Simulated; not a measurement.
**V_C (−2) in a 54-atom cell of SiC (F-43m)**

Aim: the structure, spin and electronic states of V_C in SiC (F-43m) with charge −2. The model is a cell of 54 host atoms with 1 C taken out.

Method: plane-wave PAW DFT, r2SCAN; relaxation and single points of a defect supercell at fixed charge in a uniform background.

## (1) The structure

The cell holds 53 atoms: 27 Si and 26 C. Cell: a = 9.242 Å, b = 9.242 Å, c = 9.242 Å, α = 60.0°, β = 60.0°, γ = 60.0°. It derives from SiC (space group F-43m). Nearest the centre at fractional (0.417, 0.417, 0.417): Si28 at 1.89 Å, Si32 at 1.89 Å, Si44 at 1.89 Å, Si27 at 1.89 Å, C33 at 3.08 Å, C45 at 3.08 Å, C29 at 3.08 Å, C16 at 3.08 Å. The cell carries charge −2.

Screening for the image-charge correction: ε∞ = 7.01, ε0 = 10.34, computed on the host (DFPT, PBEsol, on the LDA cell), and a cell off the functional's own equilibrium shifts the ionic part.

The cell's shortest repeat is 9.2 Å.

## (2) Geometry, r2SCAN

Each atom starts 0.05 Å or so off its site in a random direction: a symmetric start keeps its symmetry, and would miss off-centre moves and Jahn–Teller distortions. Forces are taken on a 2×2×2 shifted mesh. The cell holds 2 electrons more than the neutral one, with a uniform background that keeps it neutral on the whole.

Contents of qm2.relax/input.yaml:

```yaml
crystal:
  lattice:
    - [0.0, 6.53484224, 6.53484224]
    - [6.53484224, 0.0, 6.53484224]
    - [6.53484224, 6.53484224, 0.0]
  atoms:
    - { symbol: Si, position: [0.0, 0.0, 0.0] }
    - { symbol: C, position: [0.08333333, 0.08333333, 0.08333333] }
    - { symbol: Si, position: [0.0, 0.0, 0.33333333] }
    - { symbol: C, position: [0.08333333, 0.08333333, 0.41666667] }
    - { symbol: Si, position: [0.0, 0.0, 0.66666667] }
    - { symbol: C, position: [0.08333333, 0.08333333, 0.75] }
    - { symbol: Si, position: [0.0, 0.33333333, 0.0] }
    - { symbol: C, position: [0.08333333, 0.41666667, 0.08333333] }
    - { symbol: Si, position: [0.0, 0.33333333, 0.33333333] }
    - { symbol: C, position: [0.08333333, 0.41666667, 0.41666667] }
    - { symbol: Si, position: [0.0, 0.33333333, 0.66666667] }
    - { symbol: C, position: [0.08333333, 0.41666667, 0.75] }
    - { symbol: Si, position: [0.0, 0.66666667, 0.0] }
    - { symbol: C, position: [0.08333333, 0.75, 0.08333333] }
    - { symbol: Si, position: [0.0, 0.66666667, 0.33333333] }
    - { symbol: C, position: [0.08333333, 0.75, 0.41666667] }
    - { symbol: Si, position: [0.0, 0.66666667, 0.66666667] }
    - { symbol: C, position: [0.08333333, 0.75, 0.75] }
    - { symbol: Si, position: [0.33333333, 0.0, 0.0] }
    - { symbol: C, position: [0.41666667, 0.08333333, 0.08333333] }
    - { symbol: Si, position: [0.33333333, 0.0, 0.33333333] }
    - { symbol: C, position: [0.41666667, 0.08333333, 0.41666667] }
    - { symbol: Si, position: [0.33333333, 0.0, 0.66666667] }
    - { symbol: C, position: [0.41666667, 0.08333333, 0.75] }
    - { symbol: Si, position: [0.33333333, 0.33333333, 0.0] }
    - { symbol: C, position: [0.41666667, 0.41666667, 0.08333333] }
    - { symbol: Si, position: [0.33333333, 0.33333333, 0.33333333] }
    - { symbol: Si, position: [0.33333333, 0.33333333, 0.66666667] }
    - { symbol: C, position: [0.41666667, 0.41666667, 0.75] }
    - { symbol: Si, position: [0.33333333, 0.66666667, 0.0] }
    - { symbol: C, position: [0.41666667, 0.75, 0.08333333] }
    - { symbol: Si, position: [0.33333333, 0.66666667, 0.33333333] }
    - { symbol: C, position: [0.41666667, 0.75, 0.41666667] }
    - { symbol: Si, position: [0.33333333, 0.66666667, 0.66666667] }
    - { symbol: C, position: [0.41666667, 0.75, 0.75] }
    - { symbol: Si, position: [0.66666667, 0.0, 0.0] }
    - { symbol: C, position: [0.75, 0.08333333, 0.08333333] }
    - { symbol: Si, position: [0.66666667, 0.0, 0.33333333] }
    - { symbol: C, position: [0.75, 0.08333333, 0.41666667] }
    - { symbol: Si, position: [0.66666667, 0.0, 0.66666667] }
    - { symbol: C, position: [0.75, 0.08333333, 0.75] }
    - { symbol: Si, position: [0.66666667, 0.33333333, 0.0] }
    - { symbol: C, position: [0.75, 0.41666667, 0.08333333] }
    - { symbol: Si, position: [0.66666667, 0.33333333, 0.33333333] }
    - { symbol: C, position: [0.75, 0.41666667, 0.41666667] }
    - { symbol: Si, position: [0.66666667, 0.33333333, 0.66666667] }
    - { symbol: C, position: [0.75, 0.41666667, 0.75] }
    - { symbol: Si, position: [0.66666667, 0.66666667, 0.0] }
    - { symbol: C, position: [0.75, 0.75, 0.08333333] }
    - { symbol: Si, position: [0.66666667, 0.66666667, 0.33333333] }
    - { symbol: C, position: [0.75, 0.75, 0.41666667] }
    - { symbol: Si, position: [0.66666667, 0.66666667, 0.66666667] }
    - { symbol: C, position: [0.75, 0.75, 0.75] }
  host:
    repeats: [3, 3, 3]
    atoms:
      - { symbol: Si, position: [0.0, 0.0, 0.0] }
      - { symbol: C, position: [0.25, 0.25, 0.25] }
total_charge: -2
basis:
  ecutwfc: 500
  xc_grid: 2
hamiltonian:
  xc: r2scan
kpoints:
  mp_grid: { grid: [2, 2, 2], shift: [0.5, 0.5, 0.5] }
scf:
  occupations: { method: fixed }
  max_iter: 100
output:
  forces: true
  charged_corrections:
    epsilon: 7.01
    static_epsilon: 10.34
    defect_position: [0.416667, 0.416667, 0.416667]
relax:
  f_tol: 0.02
  max_steps: 80
  random_displacement: { amplitude: 0.05, seed: 210 }
checkpoint:
  write: "../qm2.relax.run"
  compress: false
  write_wavefunctions: true
  write_every: 100000
```

The run is started by

```
$ dft run input.yaml --threads 4 --pin off --max-ram 7536MiB --backend cpu --events-out ev --progress --plain --runs-dir out
```

Numbers of over 12 decimals in the logs are rounded to 6 here.

Output:

```text
[... repeated set-up lines and file paths are left out, and long positions are rounded to six places ...]
Engine: dft, aarch64-unknown-linux-gnu
Pseudopotentials: kind: paw
Pseudopotential: Si, paw, valence charge 4, recommended cutoff 500 eV (meta_gga), Si.paw
Pseudopotential: C, paw, valence charge 4, recommended cutoff 500 eV (meta_gga), C.paw
Functional definition: r2SCAN
  parameter k0 = 0.174
  parameter k1 = 0.065
  parameter a1 = 4.9479
  exchange = r2scan_x(k0 = k0, k1 = k1, a1 = a1)
  correlation = r2scan_c
Crystal: 53 atoms, lattice volume = 558.130 Å³
Basis set: ecut = 500 eV, 14163 PW (Γ), exchange–correlation on 144×144×144 points (8 copies of the dense FFT grid, shifted against one another)
Bands: 160, of which v1, the nominal top of the filled ones, is band 107 counted from 1 (106 counted from 0)
Symmetry: 1 space group operations
k-points: 4 of 8 (time reversal used)
Non-local potential: Si, projectors of the file, l = 0: 2, l = 1: 2, l = 2: 2
Non-local potential: C, projectors of the file, l = 0: 2, l = 1: 2, l = 2: 1
PAW form: soft (Blöchl's): semilocal exchange-correlation on the pseudo side does not see the compensation charge
PAW frozen core: Si, regenerated for the run's functional (the file was generated under x = pbe(κ = 0.804, μ = 0.219515), c = pbe(β = 0.066725))
PAW frozen core: C, regenerated for the run's functional (the file was generated under x = pbe(κ = 0.804, μ = 0.219515), c = pbe(β = 0.066725))
PAW one-centre angular grid: Si, 302 points (default); XC on 160 Gauss nodes
PAW one-centre angular grid: C, 302 points (default); XC on 239 of its mesh's 2573 points in the sphere
Initial density: superposition of atomic densities (neutral atoms scaled as one to the charged cell's electrons: chi_scale 0, normalization atom), corrected by the library's trained network
Initial wavefunctions: pseudopotential atomic-orbital guess
Functional: x = r2scan, c = r2scan; τ floored in thin density (d = 2e-4 eV/Å³)
SCF iter   1: F=—  HF=-23784.035833 eV  |F-HF|=—  |Δ(HF+E_count)|=         —  Δρ=1.26e-2  dr2=3.18e0  dr2_τ=4.74e0  ethr=1.77e-3  ⟨swp⟩=5.0  Hψ=2269  notcnv=0  defer=204
preconditioner: auto → Resta (q_TF=auto, 2.325 Å⁻¹)  ε∞=4.3  [insulator: Δε(μ)=0.026 eV  Ē_g=12.603 eV  n_scr=112 (ndim 8)  ℏωp=23.0 eV  f_vac=0.000  ε∞_Penn≈4.3]
SCF iter   2: F=—  HF=-23784.707700 eV  |F-HF|=—  |Δ(HF+E_count)|=   6.72e-1  Δρ=5.15e-3  dr2=1.71e-1  dr2_τ=1.36e-2  ethr=1.48e-3  ⟨swp⟩=3.5  Hψ=1008  notcnv=0  defer=202
SCF iter   3: F=—  HF=-23784.711070 eV  |F-HF|=—  |Δ(HF+E_count)|=   3.37e-3  Δρ=2.89e-3  dr2=4.37e-2  dr2_τ=8.82e-4  ethr=8.01e-5  ⟨swp⟩=3.0  Hψ=785  notcnv=0  defer=204
SCF iter   4: F=—  HF=-23784.708866 eV  |F-HF|=—  |Δ(HF+E_count)|=   2.20e-3  Δρ=1.42e-3  dr2=1.27e-2  dr2_τ=3.48e-4  ethr=2.04e-5  ⟨swp⟩=3.0  Hψ=889  notcnv=0  defer=204
SCF iter   5: F=—  HF=-23784.706554 eV  |F-HF|=—  |Δ(HF+E_count)|=   2.31e-3  Δρ=2.84e-4  dr2=6.35e-4  dr2_τ=7.41e-6  ethr=5.93e-6  ⟨swp⟩=2.5  Hψ=783  notcnv=0  defer=204
SCF iter   6: F=—  HF=-23784.706336 eV  |F-HF|=—  |Δ(HF+E_count)|=   2.18e-4  Δρ=6.91e-5  dr2=4.56e-5  dr2_τ=1.37e-6  ethr=2.97e-7  ⟨swp⟩=2.5  Hψ=1014  notcnv=0  defer=203
SCF iter   7: F=-23784.706337 eV  HF=-23784.706341 eV  |F-HF|=4.05e-6  |Δ(HF+E_count)|=   5.72e-6  Δρ=2.13e-5  dr2=6.35e-6  dr2_τ=2.76e-7  ethr=4.67e-9  ⟨swp⟩=4.2  Hψ=1885  notcnv=0
SCF 1 converged in 7 iterations: F = -23784.706337 eV  dr2 = 6.35e-6
  greatest PAW one-centre occupation: 0.670 electrons in one spin orbital (limit 2), on the C atom at site 42 (counted from 0), in its partial waves of l = 0
relax step   1: F+E_penalty+E_count = -23784.70633730 eV  Δ(F+E_penalty+E_count) = +0.000e0 eV  max|allowed force component| = 1.960e0 eV/Å  Δτ_max = 0.0000 Å  (7 SCF iters, dr2 threshold 1.00e-5 eV, accepted)
[... the SCF cycles and remarks between the steps are left out from here to the last step ...]
relax step   2: F+E_penalty+E_count = -23785.97645534 eV  Δ(F+E_penalty+E_count) = -1.270e0 eV  max|allowed force component| = 1.116e0 eV/Å  Δτ_max = 0.0908 Å  (6 SCF iters, dr2 threshold 1.00e-4 eV, accepted)
relax step   3: F+E_penalty+E_count = -23786.42295142 eV  Δ(F+E_penalty+E_count) = -4.465e-1 eV  max|allowed force component| = 3.410e-1 eV/Å  Δτ_max = 0.0735 Å  (6 SCF iters, dr2 threshold 7.78e-5 eV, accepted)
relax step   4: F+E_penalty+E_count = -23786.47959091 eV  Δ(F+E_penalty+E_count) = -5.664e-2 eV  max|allowed force component| = 3.199e-1 eV/Å  Δτ_max = 0.0368 Å  (5 SCF iters, dr2 threshold 1.09e-5 eV, accepted)
relax step   5: F+E_penalty+E_count = -23786.51812790 eV  Δ(F+E_penalty+E_count) = -3.854e-2 eV  max|allowed force component| = 2.682e-1 eV/Å  Δτ_max = 0.0719 Å  (5 SCF iters, dr2 threshold 9.55e-6 eV, accepted)
relax step   6: F+E_penalty+E_count = -23786.54455556 eV  Δ(F+E_penalty+E_count) = -2.643e-2 eV  max|allowed force component| = 3.282e-1 eV/Å  Δτ_max = 0.0724 Å  (5 SCF iters, dr2 threshold 5.06e-5 eV, accepted)
relax step   7: F+E_penalty+E_count = -23786.58405181 eV  Δ(F+E_penalty+E_count) = -3.950e-2 eV  max|allowed force component| = 3.496e-1 eV/Å  Δτ_max = 0.0579 Å  (5 SCF iters, dr2 threshold 7.57e-5 eV, accepted)
relax step   8: F+E_penalty+E_count = -23786.62438123 eV  Δ(F+E_penalty+E_count) = -4.033e-2 eV  max|allowed force component| = 2.929e-1 eV/Å  Δτ_max = 0.0731 Å  (5 SCF iters, dr2 threshold 1.00e-4 eV, accepted)
relax step   9: F+E_penalty+E_count = -23786.69701579 eV  Δ(F+E_penalty+E_count) = -7.263e-2 eV  max|allowed force component| = 4.723e-1 eV/Å  Δτ_max = 0.2000 Å  (6 SCF iters, dr2 threshold 6.03e-5 eV, accepted)
relax step  10: F+E_penalty+E_count = -23786.60934399 eV  Δ(F+E_penalty+E_count) = +8.767e-2 eV  max|allowed force component| = 1.092e0 eV/Å  Δτ_max = 0.1952 Å  (6 SCF iters, dr2 threshold 1.00e-4 eV, rejected (line search))
relax step  11: F+E_penalty+E_count = -23786.79505839 eV  Δ(F+E_penalty+E_count) = -9.804e-2 eV  max|allowed force component| = 1.320e-1 eV/Å  Δτ_max = 0.0976 Å  (7 SCF iters, accepted)
relax step  12: F+E_penalty+E_count = -23786.80519058 eV  Δ(F+E_penalty+E_count) = -1.013e-2 eV  max|allowed force component| = 5.507e-2 eV/Å  Δτ_max = 0.0330 Å  (5 SCF iters, dr2 threshold 1.36e-6 eV, accepted)
SCF iter   1: F=—  HF=-23786.806333 eV  |F-HF|=—  |Δ(HF+E_count)|=         —  Δρ=3.85e-4  dr2=8.69e-4  dr2_τ=5.69e-4  ethr=5.02e-6  ⟨swp⟩=5.0  Hψ=1255  notcnv=0  defer=204
SCF iter   2: F=—  HF=-23786.806336 eV  |F-HF|=—  |Δ(HF+E_count)|=   2.71e-6  Δρ=2.07e-4  dr2=2.15e-4  dr2_τ=1.90e-6  ethr=4.06e-7  ⟨swp⟩=2.8  Hψ=999  notcnv=0  defer=204
SCF iter   3: F=—  HF=-23786.806309 eV  |F-HF|=—  |Δ(HF+E_count)|=   2.63e-5  Δρ=3.52e-5  dr2=5.51e-6  dr2_τ=5.31e-7  ethr=1.01e-7  ⟨swp⟩=2.0  Hψ=780  notcnv=0  defer=184
SCF iter   4: F=—  HF=-23786.806076 eV  |F-HF|=—  |Δ(HF+E_count)|=   2.33e-4  Δρ=9.05e-6  dr2=3.75e-7  dr2_τ=3.06e-8  ethr=2.57e-9  ⟨swp⟩=2.0  Hψ=862  notcnv=0  defer=184
SCF iter   5: F=-23786.806077 eV  HF=-23786.806077 eV  |F-HF|=1.55e-8  |Δ(HF+E_count)|=   1.82e-7  Δρ=2.49e-6  dr2=3.92e-8  dr2_τ=6.26e-9  ethr=4.67e-11  ⟨swp⟩=4.0  Hψ=1937  notcnv=0
SCF 13 converged in 5 iterations: F = -23786.806077 eV  dr2 = 3.92e-8
relax step  13: F+E_penalty+E_count = -23786.80607655 eV  Δ(F+E_penalty+E_count) = -8.860e-4 eV  max|allowed force component| = 1.329e-2 eV/Å  Δτ_max = 0.0090 Å  (5 SCF iters, accepted)
NSCF: frozen V_eff on 4 k-points
the band table was solved once a step of the walk had ended and its energy, with any forces and stress, was formed, with the checks that follow a solve (3617 applications of the Hamiltonian). They found nothing against the state; [...]
iter 1 solved again at ethr=1.84e-11 eV; its pass at ethr=3.10e-3 eV (dr2=3.93e-8 eV) is discarded
SCF iter   1: F=—  HF=-23786.806077 eV  |F-HF|=—  |Δ(HF+E_count)|=         —  Δρ=2.49e-6  dr2=3.92e-8  dr2_τ=6.25e-9  ethr=1.84e-11  ⟨swp⟩=1.0  Hψ=1776  notcnv=0
SCF iter   2: F=-23786.806077 eV  HF=-23786.806077 eV  |F-HF|=2.77e-9  |Δ(HF+E_count)|=   2.12e-9  Δρ=1.01e-6  dr2=4.91e-9  dr2_τ=5.51e-10  ethr=1.83e-11  ⟨swp⟩=3.0  Hψ=1503  notcnv=0
SCF 14 converged in 2 iterations: F = -23786.806077 eV  dr2 = 4.91e-9
NSCF: frozen V_eff on 4 k-points
the band table was solved once a step of the walk had ended and its energy, with any forces and stress, was formed, with the checks that follow a solve (2348 applications of the Hamiltonian). They found nothing against the state; [...]
SCF converged after 2 iterations
Free energy (F): -23786.806077 eV
Harris-Foulkes:  -23786.806077 eV  (|F-HF|=2.77e-9)
Internal energy: -23786.806077 eV  (E = F + TS)
E sigma→0 (E₀):  -23786.806077 eV
Fermi energy:    11.077037 eV
--- Per-component energies (eV) ---
  E_band       = 675.092698
  E_kinetic    = 3603.554859
  E_local      = -2770.176487  (includes V_loc(G=0)·N_el)
  E_nonlocal   = 1341.322216
  E_hartree    = 876.409585
  E_xc         = -2704.888236
  E_vxc        = -3160.734082  (∫ρ·V_xc dr)
  E_paw        = -16647.429418  (= ΣΔE_a)
  E_vpaw       = -240.286146  (= ΣTr[D̂ρ^β])
  E_aug_tail   = 0.000218  (compensation charges beyond the density's cutoff)
  E_vtau       = 148.593107  (kinetic-family band-sum trace: ∫τ·v_τ [+ j·A + Jᵃ·Aᵃ] dr)
  E_ewald      = -7482.891006
  E_core_change = -2.707808  (= ΣΔE_core)
  E_smearing   = -0.000000  (= −TS)
  E_closure    = 0.000000  (closes the sum)
  E_deformation_potential = -35.742846  (in the stress; not in F)
  Σ components = -23786.806077   (vs F -23786.806077, Δ=0.00e0)
--- Forces (eV/Å), atoms counted from 1 ---
  atom   1  Si    -0.00333746     0.00040445    -0.00088756
  atom   2  C      0.00283376    -0.00144866     0.00244626
  [... 9 atoms left out ...]
  atom  12  C     -0.00639998     0.00179917     0.00365507
  [... 13 atoms left out ...]
  atom  26  C      0.00165298     0.00363202     0.01223986
  atom  27  Si     0.01324785    -0.01297060    -0.00056483
  atom  28  Si     0.00608089    -0.00330838    -0.00548247
  atom  29  C     -0.00387561     0.00338058     0.00413989
  [... 1 atom left out ...]
  atom  31  C      0.00144251     0.00055626    -0.00288622
  atom  32  Si     0.00077791    -0.00010251    -0.00438353
  atom  33  C     -0.00444527     0.00213658     0.00207717
  [... 10 atoms left out ...]
  atom  44  Si    -0.00796062    -0.01086629     0.00278793
  atom  45  C      0.00201127    -0.00367000    -0.00276797
  [... 8 atoms left out ...]
  max |Σ_I F_I| component: 2.06e-3 eV/Å
--- Charged-cell corrections in eV (Makov–Payne, q = -2.000 e, ε = 10.340) ---
  F (periodic)     = -23786.806077  (uncorrected; the corrections below are reported, never added to it)
  E_corr1          = +0.977063  (monopole, q²α_M/2εL)
  F Makov-Payne    = -23785.829014  (F + E_corr1; no measured alignment; for a localised charge, not one spread in a band: unchecked)
  no potential alignment in this run, which stands beside a crystal: run the host's input off dft write-host-input, and read the two finished runs by dft place-levels (neither reads a slab, a wire or a sheet, whose cell leaves a vacuum)
--- Band table (eV) ---
  k-point 0: bands = ["-6.8128", "-5.7150", "-5.0708", "-5.0622", [... 152 left out ...] "17.7059", "17.7501", "17.9002", "18.0901"]
  k-point 1: bands = ["-6.4651", "-6.0704", "-5.7028", "-5.3474", [... 152 left out ...] "17.7616", "17.7935", "17.8779", "17.9407"]
  [... further k-points left out ...]
--- Relaxed structure (13 steps of the walk, 12 accepted, 0 SCFs on fresh bases) ---
  F+E_penalty+E_count = -23786.80607655 eV   max|allowed force component| = 1.329e-2 eV/Å
  atoms:
    - { symbol: Si, position: [-0.000896, -0.000243, 0.000498] }
    - { symbol: C, position: [0.080008, 0.083999, 0.084795] }
    [... 9 atoms left out ...]
    - { symbol: C, position: [0.092008, 0.413301, 0.746539] }
    [... 13 atoms left out ...]
    - { symbol: C, position: [0.417084, 0.416542, 0.076891] }
    - { symbol: Si, position: [0.354041, 0.325740, 0.326564] }
    - { symbol: Si, position: [0.354665, 0.324981, 0.659859] }
    - { symbol: C, position: [0.417191, 0.416157, 0.755821] }
    [... 1 atom left out ...]
    - { symbol: C, position: [0.417309, 0.755225, 0.076517] }
    - { symbol: Si, position: [0.354630, 0.659156, 0.325686] }
    - { symbol: C, position: [0.417221, 0.755049, 0.416896] }
    [... 10 atoms left out ...]
    - { symbol: Si, position: [0.581700, 0.361264, 0.362132] }
    - { symbol: C, position: [0.741957, 0.419072, 0.419834] }
    [... 8 atoms left out ...]
```

Elapsed: 4.3 min, on 4 threads of Arm Neoverse V1, shared host; peak memory 2.7 GiB; 17 min of CPU time.

The steps of the relaxation:

```csv
step,energy less that of the first step (eV),largest force component (eV/Å)
1,0.0000,1.9604
2,-1.2701,1.1158
3,-1.7166,0.3410
4,-1.7733,0.3199
5,-1.8118,0.2682
6,-1.8382,0.3282
7,-1.8777,0.3496
8,-1.9180,0.2929
9,-1.9907,0.4723
10,-1.9030,1.0917
11,-2.0887,0.1320
12,-2.0989,0.0551
13,-2.0997,0.0133
```

Relaxation step 10 was tried and not accepted.

The atoms that moved most (Å, from the sites as typed, ahead of the random displacement, the mean shift of all atoms taken out):

```csv
atom,dx,dy,dz,length
Si44,0.374,-0.367,-0.368,0.640
Si28,-0.096,0.095,0.090,0.162
Si32,-0.096,0.089,0.095,0.162
Si27,-0.090,0.091,0.091,0.157
C16,-0.042,0.041,0.034,0.067
C12,-0.041,0.034,0.040,0.067
C10,-0.033,0.039,0.038,0.064
C45,0.040,-0.032,-0.032,0.060
```

The largest force component ends at 0.0133 eV/Å, within the tolerance of 0.02 eV/Å. The energy fell by 2.10 eV, counted from the randomly displaced start.

Neighbours of the ideal centre at the end:

```csv
atom,distance (Å)
Si44,1.245
Si32,1.836
Si28,1.841
Si27,1.845
C16,3.020
C12,3.025
C10,3.030
C45,3.032
C43,3.038
C39,3.041
```

Among the atoms that came to bonding distance: Si27–Si44 2.48 Å (from 3.08); Si28–Si44 2.47 Å (from 3.08); Si32–Si44 2.47 Å (from 3.08).

[end of part 1 of 2]

[Logs are printed without paths, hosts, clocks, repeated set-up lines and the standing remarks that a program may print on its own settings, such as how far it seeks lower states.]

[Hosts, paths, dates, database ids (printed as entryN), source tags and the programs' standing remarks are cut or masked in the printed files.]

[A defect's name tells the site on which it was built; relaxed atoms can leave that site.]

[For some hosts the program warned that the k-mesh of the response run may be too coarse for force constants and the static dielectric constant; such warnings are not shown here.]
